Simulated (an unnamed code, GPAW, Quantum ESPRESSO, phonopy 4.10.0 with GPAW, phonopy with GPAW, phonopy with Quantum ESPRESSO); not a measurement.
# PbS (Galena): converging finite-displacement phonons, part 2 of 2

Aim: how the phonons of PbS (Galena) from displaced cells move with one setting.

Quantum ESPRESSO 7.5; DFT LDA, plane waves, GBRV ultrasoft pseudopotentials (first level; the others are named where they enter).

So far, highest optical zone-centre mode (no LO-TO term) (cm⁻¹): step 5 (force constants by phonopy, Quantum ESPRESSO LDA (own cell)) 78.6; step 10 (from forces to phonons, shift 0.001 Å, LDA, phonopy 4.10.0 with GPAW) 73.9; step 13 (from forces to phonons, shift 0.005 Å, LDA, phonopy 4.10.0 with GPAW) 74.0; step 16 (from forces to phonons, shift 0.05 Å, LDA, phonopy 4.10.0 with GPAW) 76.3; step 19 (from forces to phonons, shift 0.1 Å, LDA, phonopy 4.10.0 with GPAW) 82.4.

The database entry behind the starting cell differs from later determinations by our own check (about 0.1 % short), so it need not match the best structure at ambient conditions.

**21. Displaced cells, shift 0.2 Å**

The input, forces.py:

```python
import os
import numpy as np
from ase.io import read, write
from gpaw import GPAW, PW, FermiDirac
from glob import glob
from ase.parallel import parprint, world

def calculator(label):
    return GPAW(mode=PW(500), xc='LDA', kpts={'size': (10, 10, 10), 'gamma': True}, occupations=FermiDirac(0.1),
                convergence={'forces': 1e-4, 'density': 1e-7}, maxiter=200, txt=label + '.txt')

forces = []
for name in sorted(glob('POSCAR-*')):
    atoms = read(name, format='vasp')
    atoms.calc = calculator(name.replace('POSCAR', 'disp'))
    forces.append(atoms.get_forces())
    parprint(name, 'energy', round(atoms.get_potential_energy(), 6), 'eV  largest force', round(float(abs(forces[-1]).max()), 5), 'eV/A', flush=True)
if world.rank == 0:
    np.save('forces.npy', np.array(forces))
```

The input, POSCAR:

```
Pb S 
 1.0000000000000000
    -2.9202496000000013    0.0000000000000000    2.9202496000000013
     0.0000000000000000    2.9202496000000004    2.9202496000000004
    -2.9202496000000013    2.9202496000000009    0.0000000000000000
 Pb  S  
   1   1
Direct
 -0.0000000000000000  0.0000000000000000 -0.0000000000000000
  0.5000000000000000  0.5000000000000001  0.5000000000000000
```

The input, displace.py:

```python
import phonopy
from phonopy.interface.calculator import read_crystal_structure, write_supercells_with_displacements

cell, info = read_crystal_structure('POSCAR', interface_mode='vasp')
ph = phonopy.Phonopy(cell, supercell_matrix=[1, 1, 1], primitive_matrix='P')
ph.generate_displacements(distance=0.2)
write_supercells_with_displacements('vasp', ph.supercell, ph.supercells_with_displacements)
ph.save('phonopy_disp.yaml')
print(len(ph.supercells_with_displacements), 'displaced supercells of', len(ph.supercell), 'atoms')
```

Started as:

```
$ python displace.py
$ mpirun -n 4 gpaw python forces.py
```

The largest force component is 0.15 eV/Å.

**22. From forces to phonons, shift 0.2 Å**

The input, phonons.py:

```python
import numpy as np
import phonopy

ph = phonopy.load('phonopy_disp.yaml', produce_fc=False, is_nac=False)
f = np.load('forces.npy')
ph.forces = f - f.mean(axis=1, keepdims=True)
ph.produce_force_constants()
ph.symmetrize_force_constants()
ph.run_qpoints([[0, 0, 0]])
print('THz', np.round(ph.qpoints.frequencies[0], 3))
ph.set_irreps([0, 0, 0], degeneracy_tolerance=0.05)
ph.show_irreps()
```

Started as:

```
$ python phonons.py
```

The highest optical mode goes from 79 cm⁻¹ in the first run to 100 cm⁻¹ in the same cell.

**23. The two compared: Quantum ESPRESSO LDA GBRV ultrasoft 40 (own cell) and GPAW LDA 500, shift 0.2 A**

Numbers from this step:

```
root-mean-square difference : 21.73 cm⁻¹
largest difference          : 21.73 cm⁻¹
```

Optical modes, paired by symmetry label. Frequencies side by side, by row:

```
q (reciprocal lattice)  mode  Quantum ESPRESSO LDA GBRV ultrasoft 40 (own cell) (cm⁻¹)  GPAW LDA 500, shift 0.2 A (cm⁻¹)
                 0 0 0     4                                                     78.61                             100.3
                 0 0 0     5                                                     78.61                             100.3
                 0 0 0     6                                                     78.61                             100.3
```

The largest difference on the solved modes is 21.7 cm⁻¹, 28 % of the first level's highest frequency, on a mode that goes from 79 to 100 cm⁻¹.

**24. The ladder**

Results are set side by side.

Optical modes at the zone centre, no LO-TO term. Levels:

```
                                            level  volume (Å³/atom)  highest (cm⁻¹)  median (cm⁻¹)  lowest optical (cm⁻¹)  imaginary modes
Quantum ESPRESSO LDA GBRV ultrasoft 40 (own cell)              24.9            78.6           78.6                   78.6                0
                       GPAW LDA 500, shift 0.02 A              24.9            74.3           74.3                   74.3                0
                      GPAW LDA 500, shift 0.001 A              24.9            73.9           73.9                   73.9                0
                      GPAW LDA 500, shift 0.005 A              24.9              74             74                     74                0
                       GPAW LDA 500, shift 0.05 A              24.9            76.3           76.3                   76.3                0
                        GPAW LDA 500, shift 0.1 A              24.9            82.4           82.4                   82.4                0
                        GPAW LDA 500, shift 0.2 A              24.9           100.3          100.3                  100.3                0
```

The highest mode spans 73.9 to 100.3 cm⁻¹ over the rows.

**25. Outcome**

| Item | Value |
| --- | --- |
| space group after relaxation | Fm-3m |
| highest and lowest optical mode, Quantum ESPRESSO LDA GBRV ultrasoft 40 (own cell) | 79 and 79 cm⁻¹ |
| highest and lowest optical mode, GPAW LDA 500, shift 0.02 A | 74 and 74 cm⁻¹ |
| highest and lowest optical mode, GPAW LDA 500, shift 0.001 A | 74 and 74 cm⁻¹ |
| highest and lowest optical mode, GPAW LDA 500, shift 0.005 A | 74 and 74 cm⁻¹ |
| highest and lowest optical mode, GPAW LDA 500, shift 0.05 A | 76 and 76 cm⁻¹ |
| highest and lowest optical mode, GPAW LDA 500, shift 0.1 A | 82 and 82 cm⁻¹ |
| highest and lowest optical mode, GPAW LDA 500, shift 0.2 A | 100 and 100 cm⁻¹ |
| highest optical zone-centre mode (no LO-TO term) (first level) | 78.6 cm⁻¹ |

In words: Beside shift 0.02 A, shift 0.001 A and shift 0.005 A hold all modes within the tolerance of 1 cm⁻¹, while shift 0.2 A moves one by 26.0 cm⁻¹. Against the plane-wave reference shift 0.02 A misses by 5.5 % of its highest frequency (root mean square), an offset that the series doesn't resolve (program, basis, potentials); shift 0.05 A comes nearer, at 3.0 %. With Quantum ESPRESSO LDA the optical modes of PbS (Galena) at the zone centre lie at 79 cm⁻¹, so it is stable at Γ. Without the LO-TO term the highest polar mode is the transverse one. No row of the table has an imaginary mode at the zone centre; other wavevectors were not solved. All members share one cell. Only the limit of small shifts gives harmonic frequencies; anharmonic terms grow as the square of the shift, soonest in soft modes. Linewidths and thermal expansion are left out. Spin-orbit coupling is left out, which can matter for the heavy elements here. The unnamed code's run uses PAW files made for PBE under another functional. The electrons are smeared by 0.1 eV in the forces, which acts like an electron temperature; in a metal or semimetal, modes can move by several per cent with it and with the k mesh.

[Host names and launcher messages were left out of these logs when they were recorded.]

[Logs are printed without paths, hosts, clocks, repeated set-up lines and the standing remarks that a program may print on its own settings, such as how far it seeks lower states.]

[Hosts, paths, dates, database ids (printed as entryN), source tags and the programs' standing remarks are cut or masked in the printed files.]
